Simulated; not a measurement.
# Angle-resolved view of bilayer T-SnO2, part 2 of 3

Wanted: the bands by layer, the work function or ionisation potential, and valence spectra of bilayer T-SnO2.

DFT, PBEsol, plane-wave PAW, default files, scalar-relativistic (the session's first sound run).

So far, gap on the k-mesh (eV): step 3 (relaxation) 2.11.

### 4. Layer-resolved bands, DOS and potential (continued)

A(k,E), total over k along the path and E. Zero: valence-band maximum.

Values in eV⁻¹, 12 rows by 16 columns, each cell a mean:
```
0.05 0.06 0.13 1.02 1.09 0.21 0.14 0.14 0.56 1.48 0.72 0.26 0.23 0.14 0.07 0.05
0.03 0.04 0.05 0.09 0.80 1.11 0.88 0.94 1.19 0.31 0.07 0.06 0.06 0.05 0.04 0.03
0.04 0.04 0.05 0.06 0.11 0.73 0.90 0.92 0.30 0.07 0.06 0.05 0.05 0.05 0.04 0.04
0.08 0.08 0.08 0.09 0.10 0.14 0.31 0.20 0.11 0.09 0.09 0.09 0.09 0.08 0.08 0.08
0.44 0.48 0.52 0.51 0.46 0.35 0.29 0.31 0.40 0.43 0.43 0.44 0.46 0.50 0.49 0.44
3.29 3.07 2.62 2.56 2.67 2.77 2.47 2.78 3.15 3.30 3.40 3.40 3.33 3.19 3.20 3.29
0.32 0.65 2.05 2.76 3.00 4.39 6.51 5.47 2.94 1.88 1.68 1.84 1.97 1.74 0.80 0.32
1.49 1.78 1.24 1.46 2.58 2.33 0.72 1.38 2.93 2.51 1.43 0.60 0.42 0.68 1.47 1.47
2.26 2.04 2.00 2.07 1.31 0.72 1.22 0.99 0.75 1.71 2.00 1.86 1.82 1.84 1.83 2.24
2.10 1.86 1.51 0.82 1.42 1.42 0.82 1.09 1.66 0.81 1.09 1.72 1.72 1.84 2.08 2.14
0.19 0.23 0.50 1.51 0.60 0.11 0.08 0.09 0.22 1.31 0.99 0.33 0.39 0.32 0.23 0.19
0.83 1.43 1.50 0.35 0.07 0.04 0.04 0.04 0.05 0.13 1.00 1.61 1.36 1.28 1.11 0.81
```
Columns: k along the path (Å⁻¹) from 0 to 3.06; rows upwards: E (eV) from -6.61 to 4.82.

A(k,E), top over k along the path and E. Zero: valence-band maximum.

Values in eV⁻¹, 12 rows by 16 columns, each cell a mean:
```
0.01 0.02 0.04 0.30 0.33 0.06 0.04 0.04 0.17 0.44 0.21 0.08 0.07 0.04 0.02 0.01
0.01 0.01 0.01 0.03 0.23 0.32 0.24 0.26 0.35 0.09 0.02 0.02 0.02 0.01 0.01 0.01
0.01 0.01 0.01 0.02 0.03 0.22 0.28 0.29 0.09 0.02 0.02 0.01 0.01 0.01 0.01 0.01
0.02 0.02 0.02 0.02 0.03 0.04 0.10 0.06 0.03 0.03 0.02 0.02 0.02 0.02 0.02 0.02
0.13 0.13 0.14 0.13 0.12 0.10 0.09 0.09 0.11 0.11 0.12 0.13 0.13 0.14 0.14 0.13
0.92 0.86 0.75 0.73 0.75 0.78 0.75 0.80 0.88 0.91 0.95 0.97 0.97 0.91 0.90 0.92
0.09 0.18 0.57 0.78 0.87 1.28 1.74 1.54 0.90 0.57 0.50 0.51 0.52 0.47 0.22 0.09
0.42 0.49 0.35 0.43 0.73 0.56 0.17 0.31 0.75 0.69 0.39 0.17 0.12 0.19 0.40 0.41
0.64 0.59 0.56 0.55 0.30 0.19 0.36 0.28 0.17 0.44 0.55 0.50 0.49 0.51 0.53 0.64
0.57 0.51 0.41 0.21 0.41 0.40 0.22 0.30 0.47 0.23 0.29 0.48 0.49 0.51 0.56 0.58
0.05 0.06 0.14 0.43 0.16 0.03 0.02 0.02 0.06 0.37 0.29 0.09 0.11 0.09 0.06 0.05
0.24 0.41 0.43 0.10 0.02 0.01 0.01 0.01 0.01 0.04 0.28 0.46 0.39 0.37 0.32 0.23
```
Columns: k along the path (Å⁻¹) from 0 to 3.06; rows upwards: E (eV) from -6.61 to 4.82.

A(k,E), middle over k along the path and E. Zero: valence-band maximum.

Ten even steps from '0' (0.01 eV⁻¹) to '9' (3.15 eV⁻¹), each cell a mean:
```
000000220000000001210000000000
000000012100000012000000000000
000000001111011110000000000000
000000000111110100000000000000
000000000011001000000000000000
000000000000110000000000000000
000000000000000000000000000000
000000000000000000000000000000
000000000000000000000000000000
554443332221112223333333333445
333322334444345555555555544433
000123455557975332222233321000
000133211369897422112222222100
012310123541114553210000012210
331112234300000233332100000133
112232232001110012222333332111
554322210133233100222111123455
222221002210001220012222233322
000000121000000012100011110000
000001210000000000210000000000
000022000000000000022100000000
122310000000000000001222222211
```
Columns: k along the path (Å⁻¹) from 0 to 3.06; rows upwards: E (eV) from -6.61 to 4.82.

Peaks of A(k,E) at the labelled points: for each region the eleven nearest the zero at most, each over 6 % of that point's highest, and the highest may be left out; weight and spread sum the levels within three half widths or 0.3 eV, so near peaks share levels. Peaks of the spectral function, the first 40 of 56 rows:

```csv
point,weight on,E (eV),A (1/eV),weight near the peak,rms spread of levels (eV)
K,total,-3.81,5.702,4,0.157
K,total,-2.75,4.445,2,0
K,total,-0.33,6.928,4,0.096
K,top,-3.81,1.856,1.112,0.127
K,top,-2.75,1.251,0.563,0
K,top,-0.35,1.823,1.118,0.106
K,middle,-4.03,1.909,1.767,0.187
K,middle,-3.81,1.978,1.767,0.187
K,middle,-2.75,1.939,0.872,0
K,middle,-0.33,3.279,1.757,0.079
Γ,total,-3.85,2.53,2,0.173
Γ,total,-3.51,2.556,2,0.173
Γ,total,-1.37,9.283,9,0.24
Γ,total,-0.99,9.297,7,0.193
Γ,total,-0.31,2.744,1,0
Γ,total,2.11,2.218,1,0
Γ,total,3.21,2.204,1,0
Γ,top,-3.83,0.68,0.574,0.173
Γ,top,-3.51,0.774,0.574,0.173
Γ,top,-1.37,2.333,2.42,0.223
Γ,top,-0.99,2.989,2.119,0.186
Γ,top,-0.31,0.862,0.32,0
Γ,top,2.11,0.717,0.325,0
Γ,top,3.21,0.593,0.268,0
Γ,middle,-3.85,1.164,0.848,0.172
Γ,middle,-3.51,1.001,0.848,0.172
Γ,middle,-1.41,4.672,3.27,0.176
Γ,middle,-0.97,3.321,2.753,0.2
Γ,middle,-0.31,1.015,0.359,0
Γ,middle,2.11,0.779,0.347,0
Γ,middle,3.21,1.012,0.461,0
M,total,-6.35,2.533,2,0.166
M,total,-4.59,2.543,2,0.18
M,total,-4.25,2.584,2,0.18
M,total,-3.31,3.104,2,0.101
M,total,-3.19,3.093,2,0.101
M,total,-1.57,2.512,1,0
M,total,-1.05,2.993,3,0.197
M,total,-0.63,5.242,4,0.23
M,total,-0.05,2.735,2,0.195
```

The DOS has structure finer than the step of the table below, so its rows give means over 1 eV, whole bins alone (the curve runs from -22.4 to 9.41 eV). Peaks (eV: height): total -19.6: 41.6, -15.1: 7.18, -0.5: 9.60; O 2p -3.3: 3.69, -1.8: 4.44, -0.5: 9.35, -0.1: 7.84; Sn 5p 7.1: 1.63, 7.6: 1.64, 7.9: 1.82, 8.8: 1.86; Sn 5s -17.7: 0.353, -6.6: 1.40, 4.0: 0.444, 5.4: 1.53; O 2s -20.4: 1.31, -16.9: 2.19, -15.1: 5.48.

The DOS by E, zero at the valence-band maximum; means over each step; values in states/eV/cell:

```csv
E (eV),total,O 2p,Sn 5p,Sn 5s,O 2s,Sn 4d
-21,0.682,0.00681,0.00433,0.00370,0.112,0.555
-20,15.3,0.147,0.0933,0.0369,0.610,14.4
-19,3.99,0.00957,0.00495,6.9e-4,0.00493,3.97
-18,0.935,0.0144,0.106,0.168,0.538,0.107
-17,2.38,0.0372,0.481,0.126,1.59,0.140
-16,1.55,0.0120,0.230,0.00739,1.16,0.137
-15,3.13,0.0177,0.178,0.0460,2.39,0.491
-14,0,0,0,0,6.1e-6,0
-13,0,0,0,0,0,0
-12,0,0,0,0,0,0
-11,0,0,0,0,0,0
-10,0,0,0,0,0,0
-9,0,0,0,0,0,0
-8,0,0,0,0,0,0
-7,0.880,0.473,0.00115,0.376,0.0239,0.00289
-6,1.80,0.967,0.00383,0.699,0.119,0.00693
-5,0.969,0.556,0.0473,0.246,0.111,0.00237
-4,3.84,2.73,0.710,0.121,0.216,0.0201
-3,3.48,2.78,0.537,0.0133,0.0863,0.0186
-2,3.24,2.81,0.304,0.0100,0.0596,0.0183
-1,5.38,5.10,0.114,0.00419,0.0356,0.0547
0,4.40,4.29,0.0175,0.00668,0.0114,0.0282
1,0,0,0,0,0,0
2,0.0493,0.0156,0.00120,0.0234,0.00796,8.3e-5
3,0.272,0.100,0.0140,0.114,0.0377,3.8e-4
4,0.574,0.233,0.0313,0.234,0.0622,6.3e-4
5,1.88,0.799,0.0338,0.881,0.0836,0.00162
6,1.67,0.602,0.299,0.632,0.0709,9.4e-4
7,1.40,0.125,1.01,0.0210,0.175,0.00102
8,1.99,0.174,1.11,0.0188,0.151,9.4e-4
```

Simulated valence spectra by photon energy, shown to 13 eV, since a deeper line would dwarf them at some energies; the 100 % can be that line's tail at the edge; this run's widths, added to any smearing of the DOS itself: Gaussian 0.6 eV, Lorentzian 0.1 eV plus 0.08 an eV of depth. Table of intensity by binding energy, zero at the valence-band maximum; values in % of the maximum within 13 eV:

```csv
binding energy (eV),150 eV,400 eV,1486.7 eV,5950 eV
-1.0,2.34,4.16,8.50,2.80
-0.5,10.8,12.6,14.6,4.21
0.0,63.4,63.9,49.2,11.3
0.5,99.6,99.8,79.1,17.5
1.0,72.8,76.0,70.7,20.3
1.5,51.4,55.9,60.6,24.0
2.0,42.0,47.9,58.6,26.8
2.5,35.7,43.1,59.6,30.0
3.0,39.4,49.4,73.7,39.8
3.5,42.1,55.9,91.0,52.7
4.0,38.9,55.7,99.8,63.5
4.5,26.5,41.5,82.5,58.6
5.0,15.4,28.1,65.2,53.6
5.5,13.9,27.3,70.1,65.2
6.0,16.2,31.9,87.0,89.4
6.5,15.9,31.6,90.0,96.3
7.0,8.53,19.0,55.8,53.1
7.5,3.54,10.8,32.5,21.8
8.0,2.11,8.79,27.1,13.3
8.5,1.64,8.54,26.7,10.8
9.0,1.47,8.87,28.0,10.2
9.5,1.42,9.54,30.3,10.3
10.0,1.47,10.5,33.4,10.8
10.5,1.59,11.8,37.4,11.8
11.0,1.80,13.4,42.4,13.2
11.5,2.12,15.6,49.0,15.2
12.0,2.61,18.6,57.7,17.9
12.5,3.37,22.8,69.6,21.7
```

Maxima picked by a test of local sharpness, so broad peaks and shoulders can be missing; peaks within 0.45 eV of a curve's cut are left out. Valence peaks, by row:

```csv
photon energy (eV),binding energy (eV),height (% of the maximum within 13 eV),main shell,its share (%)
150,19.76,16.26,O 2s,48.75
150,15.36,38.14,O 2s,97.02
150,6.26,16.98,O 2p,73.63
150,3.46,42.1,O 2p,89.58
150,0.4604,100,O 2p,99.17
400,19.71,763.6,Sn 4d,96.8
400,15.41,168,O 2s,62.41
400,6.26,33.48,O 2p,34.33
400,3.76,56.96,O 2p,57.69
400,0.5104,100,O 2p,88.27
1487,19.66,2794,Sn 4d,98.19
1487,15.46,443.2,Sn 4d,51.25
1487,6.31,93.78,Sn 5s,61.02
1487,3.96,100,Sn 5p,29.82
1487,0.6104,80.08,O 2p,45.84
5950,19.66,713.9,Sn 4d,96.45
5950,15.46,154.9,O 2s,54.2
5950,6.36,100,Sn 5s,88.8
5950,4.11,64.2,Sn 5p,41.05
```

From the valence-band maximum. The planar mean, electrostatic potential by z:

z (Å), planar mean, electrostatic potential (eV) and a bar from the least value:
```
      0.0       8.15 ##############################
      0.5       8.16 ##############################
      1.0       8.16 ##############################
      1.5       8.16 ##############################
      2.0       8.16 ##############################
      2.5       8.16 ##############################
      3.0       8.16 ##############################
      3.5       8.15 ##############################
      4.0       8.15 ##############################
      4.5       8.16 ##############################
      5.0       8.15 ##############################
      5.5       8.15 ##############################
      6.0       8.12 ##############################
      6.5       7.97 ##############################
      7.0       7.05 ############################
      7.5       0.76 ################
      8.0      -7.11 #
      8.5      -4.00 #######
      9.0      -1.47 ############
      9.5      -7.74 
     10.0      -3.04 #########
     10.5       5.49 #########################
     11.0       7.01 ############################
     11.5       2.93 ####################
     12.0      -5.75 ####
     12.5      -6.04 ###
     13.0      -1.05 #############
     13.5      -6.54 ##
     14.0      -4.91 #####
     14.5       3.77 ######################
     15.0       7.56 #############################
     15.5       8.05 ##############################
     16.0       8.14 ##############################
     16.5       8.15 ##############################
     17.0       8.15 ##############################
     17.5       8.15 ##############################
     18.0       8.15 ##############################
     18.5       8.16 ##############################
     19.0       8.16 ##############################
     19.5       8.15 ##############################
     20.0       8.16 ##############################
     20.5       8.16 ##############################
     21.0       8.16 ##############################
     21.5       8.16 ##############################
```

The intensity has structure finer than the step of the table below, so its rows give means over 1 eV, whole bins alone (the curve runs from -22.4 to 1.41 eV). Peaks (eV: height): O K -0.5: 99.9; O K, E along x -0.8: 80.6; O K, E along y -0.8: 80.6; O K, E along z -0.3: 166.

Shapes are the site's partial DOS without matrix elements, which overweights lines from ligand s bands. Table of intensity by emission energy less the core level's binding energy, zero at the valence-band maximum; means over each step; values in % of the unpolarised maximum:

```csv
emission energy less the core level's binding energy (eV),O K,"O K, E along x","O K, E along y","O K, E along z"
-21,0.501,0.447,0.447,0.609
-20,0.863,0.828,0.828,0.933
-19,0.682,0.666,0.666,0.716
-18,0.489,0.395,0.395,0.678
-17,0.491,0.357,0.357,0.759
-16,0.413,0.354,0.354,0.531
-15,0.340,0.349,0.349,0.324
-14,0.254,0.273,0.273,0.217
-13,0.240,0.265,0.265,0.190
-12,0.277,0.314,0.314,0.203
-11,0.353,0.410,0.410,0.239
-10,0.494,0.589,0.589,0.305
-9,0.796,0.980,0.980,0.429
-8,1.86,2.42,2.42,0.742
-7,8.03,11.0,11.0,2.12
-6,13.3,17.7,17.7,4.55
-5,16.5,18.8,18.8,11.9
-4,36.7,40.9,40.9,28.4
-3,42.3,49.7,49.7,27.4
-2,47.0,51.6,51.6,37.9
-1,79.7,73.1,73.1,92.9
0,65.3,36.4,36.4,123
```

Sums over each group's atoms; left-over states aren't shared out by site. Site centres, by row:

```csv
group,element,shell,occupied states,centre of occupied part (eV),centre up to the window's top (eV)
layer 1,O,2s,1.766,-15.33,-13.32
layer 1,O,2p,4.99,-2.25,-1.397
layer 2,Sn,5s,0.9316,-8.245,-1.256
layer 2,Sn,5p,1.416,-8.465,0.7759
layer 2,Sn,4d,9.994,-19.43,-19.43
layer 3,O,2s,1.766,-15.43,-13.49
layer 3,O,2p,4.99,-2.427,-1.546
middle,O,2s,1.766,-15.43,-13.49
middle,O,2p,4.99,-2.427,-1.546
other layers,Sn,5s,0.9316,-8.245,-1.256
other layers,Sn,5p,1.416,-8.465,0.7759
other layers,Sn,4d,9.994,-19.43,-19.43
other layers,O,2s,1.766,-15.33,-13.32
other layers,O,2p,4.99,-2.25,-1.397
```

Shapes are the site's partial DOS without matrix elements, which overweights lines from ligand s bands. Emission peaks, by row:

```csv
line,energy (eV),height (%)
O K,-6.21,14.06
O K,-3.31,43.66
O K,-0.5104,100
"O K, E along x",-6.26,19.09
"O K, E along x",-3.26,51.18
"O K, E along x",-0.7604,80.67
"O K, E along y",-6.26,19.09
"O K, E along y",-3.26,51.18
"O K, E along y",-0.7604,80.67
"O K, E along z",-3.76,30.85
"O K, E along z",-0.3104,165.8
```

The broadened DOS, unweighted empty DOS by E, zero at the valence-band maximum; read off at these points:

E (eV), broadened DOS, unweighted empty DOS (states/eV/cell) and a bar:
```
    -0.94       0.00 
    -0.64       0.00 
    -0.44       0.00 
    -0.14       0.00 
    -0.04       0.00 
     0.06       0.00 
     0.36       0.00 
     0.66       0.00 
     0.86       0.00 
     1.16       0.00 
     1.46       0.00 
     1.66       0.01 
     1.96       0.03 
     2.16       0.07 #
     2.46       0.13 ##
     2.76       0.14 ##
     2.96       0.20 ##
     3.26       0.36 ####
     3.56       0.42 #####
     3.76       0.49 ######
     4.06       0.65 #######
     4.26       0.72 ########
     4.56       0.95 ###########
     4.86       1.55 #################
     5.06       2.05 #######################
     5.36       2.50 ############################
     5.46       2.52 ############################
     5.66       2.35 ##########################
     5.86       2.00 ######################
     6.16       1.34 ###############
     6.36       1.03 ############
     6.66       1.13 #############
     6.96       1.58 ##################
     7.16       1.66 ###################
     7.46       1.70 ###################
     7.76       1.96 ######################
     7.96       1.99 ######################
     8.26       2.03 #######################
     8.46       2.31 ##########################
     8.76       2.67 ##############################
```

Recipe: projected DOS times atomic cross section and asymmetry factor (linear light, 30° from the polarisation), occupied states only, Fermi edge at 300 K, a Lorentzian width of 0.1 eV growing by 0.08 eV per eV of binding energy, and a resolution of 0.6 eV. Each atom is damped by exp[−depth/(λ cos θ)], θ = 75° from the normal, λ from the universal curve. Curves are cut 10 eV under the photon energy, above any shell that the free atom's threshold puts out of reach, or at the lower edge of the window: 22.4 eV at 150 eV, 22.4 eV at 400 eV, 22.4 eV at 1486.7 eV and 22.4 eV at 5950 eV. Matrix elements of the solid and inelastic losses aren't modelled, nor non-dipole terms, which matter above 3 keV.

How the area divides among the shells (%):

```csv
shell,150 eV,400 eV,1486.7 eV,5950 eV
O 2s,35.7,16.1,9.9,13.8
O 2p,58.1,8.3,1.1,0.3
Sn 5s,1.1,1.0,1.7,8.8
Sn 5p,0.4,0.7,1.4,4.5
Sn 4d,4.7,74.0,85.9,72.6
```

Cross sections used, in Mb an electron:

```csv
shell,150 eV,400 eV,1486.7 eV,5950 eV
O 2s,0.15,0.023,9.4e-4,1.8e-5
O 2p,0.098,0.0053,6.3e-5,3.1e-7
Sn 5s,0.020,0.0053,6.1e-4,4.4e-5
Sn 5p,0.0077,0.0029,3.7e-4,1.7e-5
Sn 4d,0.036,0.054,0.0037,5.0e-5
```

Regions along c: top from 12.6 to 18.3 Å, middle from 9.2 to 12.6 Å.

States with weight above 0.08 nearest the zero at K of the zone, within the window kept, -6.7 to 4.8 eV (levels that the program groups as degenerate share a row):

```csv
E (eV),"weight, total","weight, top","weight, middle"
-6.73,2.00,0.58,0.84
-4.06,1.00,0.17,0.67
-3.82,2.00,0.74,0.51
-3.62,1.00,0.20,0.59
-2.74,2.00,0.56,0.87
-0.39,1.00,0.38,0.24
-0.33,2.00,0.39,1.22
-0.13,1.00,0.35,0.30
```

States with weight above 0.08 nearest the zero at Γ of the zone, within the window kept, -6.7 to 4.8 eV (levels that the program groups as degenerate share a row):

```csv
E (eV),"weight, total","weight, top","weight, middle"
-3.85,1.00,0.26,0.47
-3.50,1.00,0.31,0.38
-1.55,2.00,0.30,1.40
-1.37,2.00,0.51,0.97
-1.36,1.00,0.28,0.44
-1.01,2.00,0.77,0.46
-0.94,2.00,0.56,0.88
-0.31,1.00,0.32,0.36
2.11,1.00,0.33,0.35
3.21,1.00,0.27,0.46
```

States with weight above 0.08 nearest the zero at M of the zone, within the window kept, -6.7 to 4.8 eV (levels that the program groups as degenerate share a row):

```csv
E (eV),"weight, total","weight, top","weight, middle"
-4.60,1.00,0.27,0.46
-4.25,1.00,0.30,0.40
-3.35,1.00,0.25,0.50
-3.15,1.00,0.29,0.42
-1.57,1.00,0.28,0.43
-1.06,1.00,0.22,0.56
-0.68,1.00,0.29,0.42
-0.62,1.00,0.35,0.30
-0.43,1.00,0.26,0.49
-0.04,1.00,0.29,0.42
```

The largest force component on a free atom is 0.068 eV/Å. The relaxation held a dispersion term that this run leaves out, so the two needn't agree; the term doesn't enter the levels.

Cost of the run (SCF, states at listed k-points, fields at the nuclei and DOS, PBEsol, SnO2, 6 atoms, k-mesh 12×12×1, cutoff 420 eV): 27 s of wall time on 2 threads of AMD EPYC 7R43 (Zen 3), shared host.

(Continued in part 3 of 3.)

[Logs are printed without paths, hosts, clocks, repeated set-up lines and the standing remarks that a program may print on its own settings, such as how far it seeks lower states.]

[Hosts, paths, dates, database ids (printed as entryN), source tags and the programs' standing remarks are cut or masked in the printed files.]

[Maps of the electrostatic potential energy from the program leave out the sawtooth potential of an applied field or a dipole correction, so their vacuum need not be flat; work functions include it.]
